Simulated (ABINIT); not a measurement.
# G₀W₀ quasiparticle gap of rocksalt NaI from self-energy matrix elements at the band edges

Sodium iodide is the host crystal of a common scintillator. Its band gap bears on the energy needed to make an electron–hole pair and on the room available for activator levels. A Kohn–Sham calculation with the PBE functional gives a gap between auxiliary one-electron levels, whereas adding or removing an electron calls for quasiparticle energies. We ask how a few matrix elements lead from one gap to the other, and how much exchange, correlation and the renormalisation factor $Z$ each contribute.

## From the self-energy to a level shift

The quasiparticle equation is

$$
\left[-\frac{\hbar^2\nabla^2}{2m}+V_{\text{ext}}+V_H\right]\psi(\mathbf r)+\int\Sigma(\mathbf r,\mathbf r';E)\,\psi(\mathbf r')\,d^3r'=E\,\psi(\mathbf r).
$$

The Kohn–Sham equation has the local potential $V^{xc}$ in place of $\Sigma$. We treat the difference as a perturbation and keep the first order, which assumes that the Kohn–Sham orbital is already close to the quasiparticle orbital:

$$
E=\varepsilon+\langle\Sigma(E)-V^{xc}\rangle .
$$

In G₀W₀, $\Sigma$ is built once, from the Kohn–Sham orbitals and levels. It separates into bare exchange $\Sigma^x$, which does not depend on energy, and a correlation part $\Sigma^c$, which carries the screening and does.

The unknown $E$ stands on both sides. The second approximation is to expand about the known level, $\Sigma(E)\approx\Sigma(\varepsilon)+\Sigma'(E-\varepsilon)$. Solving for $E$ gives

$$
E=\varepsilon+Z\Delta,\qquad \Delta=\Sigma^x+\Sigma^c(\varepsilon)-V^{xc},\qquad Z=\frac{1}{1-\Sigma'} .
$$

Here $\Sigma^c$ is a sum of terms $A/(\omega-\omega_0)$ with positive $A$. Each has the slope $-A/(\omega-\omega_0)^2$, so near the gap, away from the poles, $\Sigma'<0$ and $0<Z<1$. With the same expansion the Green function near the level becomes $Z/(\omega-E)$, so $Z$ is also the weight of the quasiparticle peak.

## The matrix elements for NaI

The crystal has the rocksalt structure, with its measured geometry; the starting structure came from the Crystallography Open Database. Both band edges lie at $\Gamma$ on the mesh used, so the gap is direct. The screening is described by the Godby–Needs plasmon-pole model, fitted at zero and at one imaginary frequency.

| quantity | symbol | value | unit | origin |
| --- | --- | --- | --- | --- |
| origin of the cell | $\text{cell}$ | measured (diffraction) | – | structure |
| k-point mesh of the calculation | $\mathbf{k}$ | 4×4×4 | – | setting of the run |
| bands in the sums | $N_b$ | 70 | – | computed [1] |
| Kohn-Sham level, valence-band top | $\varepsilon_v$ | 0.107 | eV | computed [1] |
| exchange self-energy, valence-band top | $\Sigma^x_v$ | −14.313 | eV | computed [1] |
| correlation self-energy at the Kohn-Sham level, valence-band top | $\Sigma^c_v(\varepsilon_v)$ | 1.540 | eV | computed [1] |
| exchange-correlation potential, valence-band top | $V^{xc}_v$ | −11.384 | eV | computed [1] |
| slope of the correlation self-energy, valence-band top | $\Sigma'_v$ | −0.245 | – | computed [1] |
| Kohn-Sham level, conduction-band bottom | $\varepsilon_c$ | 3.746 | eV | computed [1] |
| exchange self-energy, conduction-band bottom | $\Sigma^x_c$ | −3.615 | eV | computed [1] |
| correlation self-energy at the Kohn-Sham level, conduction-band bottom | $\Sigma^c_c(\varepsilon_c)$ | −2.896 | eV | computed [1] |
| exchange-correlation potential, conduction-band bottom | $V^{xc}_c$ | −7.312 | eV | computed [1] |
| slope of the correlation self-energy, conduction-band bottom | $\Sigma'_c$ | −0.190 | – | computed [1] |
| k-point of the valence-band top (fractions of the reciprocal vectors) | $\mathbf{k}_v$ | (0, 0, 0) | – | computed [1] |
| k-point of the conduction-band bottom | $\mathbf{k}_c$ | (0, 0, 0) | – | computed [1] |
| cutoff of the screening | $E^\chi$ | 114 | eV | setting of the run |

[1] Computed: ABINIT 10.8.3, G0W0 on PBE, plane waves, norm-conserving pseudopotentials.

The absolute levels depend on the zero of the potential in the cell, so only their differences have meaning. The Kohn–Sham gap is

$$
E_g^{KS}=\varepsilon_c-\varepsilon_v=3.746-0.107=3.639\ \text{eV}.
$$

## The two edges

The slopes are dimensionless and give

$$
Z_v=\frac{1}{1-(-0.245)}=0.803,\qquad Z_c=\frac{1}{1-(-0.190)}=0.840 .
$$

The corrections before renormalisation are

$$
\Delta_v=-14.313+1.540-(-11.384)=-1.389\ \text{eV},
$$

$$
\Delta_c=-3.615-2.896-(-7.312)=0.801\ \text{eV}.
$$

The exchange and $V^{xc}$ terms are roughly four to ten times as large as the corrections they leave. Both must therefore treat core and valence electrons alike, or the mismatch enters the result directly.

The quasiparticle levels and their gap follow:

$$
E_v=0.107+0.803\times(-1.389)=-1.008\ \text{eV},
$$

$$
E_c=3.746+0.840\times0.801=4.419\ \text{eV},
$$

$$
E_g^{GW}=4.419-(-1.008)=5.427\ \text{eV}.
$$

## Exchange, correlation and Z

We now switch on the parts in turn. Replacing $V^{xc}$ by bare exchange alone gives the first-order Hartree–Fock gap on these orbitals:

$$
E_g^x=3.639+\left[-3.615-(-7.312)\right]-\left[-14.313-(-11.384)\right]=10.27\ \text{eV}.
$$

This step opens the gap by 6.63 eV. It lowers the valence edge, whose iodine p orbital overlaps strongly with the occupied states, and raises the more spread-out conduction edge. Since $V^{xc}$ also contains the PBE correlation, the step removes that as well; the division into exchange and correlation is in this sense a convention.

Adding $\Sigma^c$ at the Kohn–Sham levels, with $Z=1$, gives

$$
E_g^{Z=1}=3.639+0.801-(-1.389)=5.829\ \text{eV}.
$$

Screening has raised the valence edge and lowered the conduction edge, closing the gap by 4.44 eV. The factors $Z$ close it by a further 0.40 eV. The full account, in eV, is

$$
3.639+6.63-4.44-0.40=5.43 .
$$

The last term is not a separate interaction. It is the change in $\Sigma^c$ when that is taken at the quasiparticle energy instead of the Kohn–Sham level. The share of the exchange opening that survives both closing terms is

$$
f=\frac{5.427-3.639}{10.27-3.639}=0.270 .
$$

## Test of the plasmon-pole model

The reference is the same G₀W₀ calculation with the computed frequency dependence of the screening, integrated by contour deformation.

| quantity | model | reference value | unit | model less reference |
| --- | --- | --- | --- | --- |
| gap on the mesh (plasmon-pole screening), against the same calculation with the full frequency dependence (contour deformation) | 5.427 | 5.407 (a) | eV | +0.020 |
| Z of the valence edge, against contour deformation | 0.803 | 0.791 (a) | – | +0.012 (+1.5 %) |

(a) Full calculation, as in [1].

The plasmon-pole gap is too large by 0.020 eV, which is negligible beside the opening itself. The larger $Z_v$ pushes the valence edge down too far: with $\Delta_v$ held fixed, a change of 0.012 in $Z_v$ moves that edge by about 0.02 eV. A slightly different $\Sigma^c_v$ offsets a small part of this. The full calculation shows that the valence edge accounts for about two thirds of the miss; the conduction edge, which the plasmon-pole model places slightly too high, accounts for the rest.

The agreement supports the plasmon-pole model for this gap. It does not test the PBE starting point, the finite mesh or the truncated sums over bands and plane waves, which both calculations share. PBE gaps of ionic insulators are usually too small, which makes the screening too strong and tends to leave the G₀W₀ gap too small, typically by some tenths of an electronvolt. Spin–orbit coupling, not used in the arithmetic here, splits the iodine p states and raises the valence edge, reducing the gap by a rough few tenths. These two errors have opposite signs, so a close match with experiment could rest partly on their cancellation.

## Range of validity

**Size of the correction.** For a pole at distance $D$ from the level, expanding $1/(D+x)$ with $x=E-\varepsilon$ shows that the quadratic term is smaller than the linear one by $|x|/D$. Here $|x|$ is about 1 eV or less, and $D$ is set by the plasmon-like excitations of the screening, which lie roughly between ten and twenty electronvolts. The linear term is at most about 0.3 eV, so the neglected term is a few hundredths of an electronvolt at most. When $|x|$ approaches $D$, the equation must be solved with the full $\Sigma(E)$.

**Coupling.** The formula needs a clear quasiparticle peak and sound Kohn–Sham orbitals. If the orbitals are poor, off-diagonal elements or self-consistency are needed; if the peak breaks up under strong correlation, the full spectral function replaces a single level.

**Temperature.** The result is for a fixed lattice. Thermal expansion and electron–phonon coupling change the gap on heating, and the latter acts even at zero temperature. In alkali halides a hole can also trap itself by distorting the lattice, and a rigid-band level then no longer describes it.

**Doping and size.** Dilute activators leave the host gap nearly unchanged but add local levels that need their own calculation. A dense population of free carriers adds low-energy screening, and in crystallites a few nanometres across confinement and the surroundings alter both orbitals and screening; $\Sigma$ must then be recomputed.

**Light absorption.** The quasiparticle gap refers to a separated electron and hole. Their attraction places the first optical absorption below it, and the Bethe–Salpeter equation takes over.

Wall times in the study that this comes from, which may hold more runs than are used here (ABINIT, PBE, NaI, 2 atoms, cutoff 38 Ha), on shared hosts:

| run | k-mesh | bands | screening cutoff | frequencies | hardware | wall time |
| --- | --- | --- | --- | --- | --- | --- |
| SCF | 6×6×6 | – | – | – | 4 MPI ranks of Intel Xeon Platinum 8375C at 2.90GHz (Ice Lake) | 9.8 s |
| SCF | 6×6×6 | – | – | – | 4 MPI ranks of Arm Neoverse N1 | 19 s |
| bands | – | – | – | – | 4 MPI ranks of Arm Neoverse N1 | 26 s |
| bands | – | – | – | – | 4 MPI ranks of Intel Xeon Platinum 8375C at 2.90GHz (Ice Lake) | 12 s |
| states at fixed density | 4×4×4 | 177 | – | – | 4 MPI ranks of Intel Xeon Platinum 8375C at 2.90GHz (Ice Lake) | 73 s |
| states at fixed density | 4×4×4 | 177 | – | – | 4 MPI ranks of Arm Neoverse N1 | 2.4 min |
| screening | 4×4×4 | 27 | 2.3 Ha | plasmon pole | 4 MPI ranks of Intel Xeon Platinum 8375C at 2.90GHz (Ice Lake) | 5.6 s |
| screening | 4×4×4 | 70 | 4.2 Ha | plasmon pole | 4 MPI ranks of Arm Neoverse N1 | 33 s |
| G0W0 self-energy | 4×4×4 | 70 | 4.2 Ha | plasmon pole | 4 MPI ranks of Arm Neoverse N1 | 7.4 s |
| screening | 4×4×4 | 70 | 4.2 Ha | – | 4 MPI ranks of Intel Xeon Platinum 8375C at 2.90GHz (Ice Lake) | 34 s |
| G0W0 self-energy | 4×4×4 | 70 | 4.2 Ha | contour deformation | 4 MPI ranks of Intel Xeon Platinum 8375C at 2.90GHz (Ice Lake) | 6.6 s |

Each time is that of one step. Some steps read the files of earlier runs, which need not all be listed here.
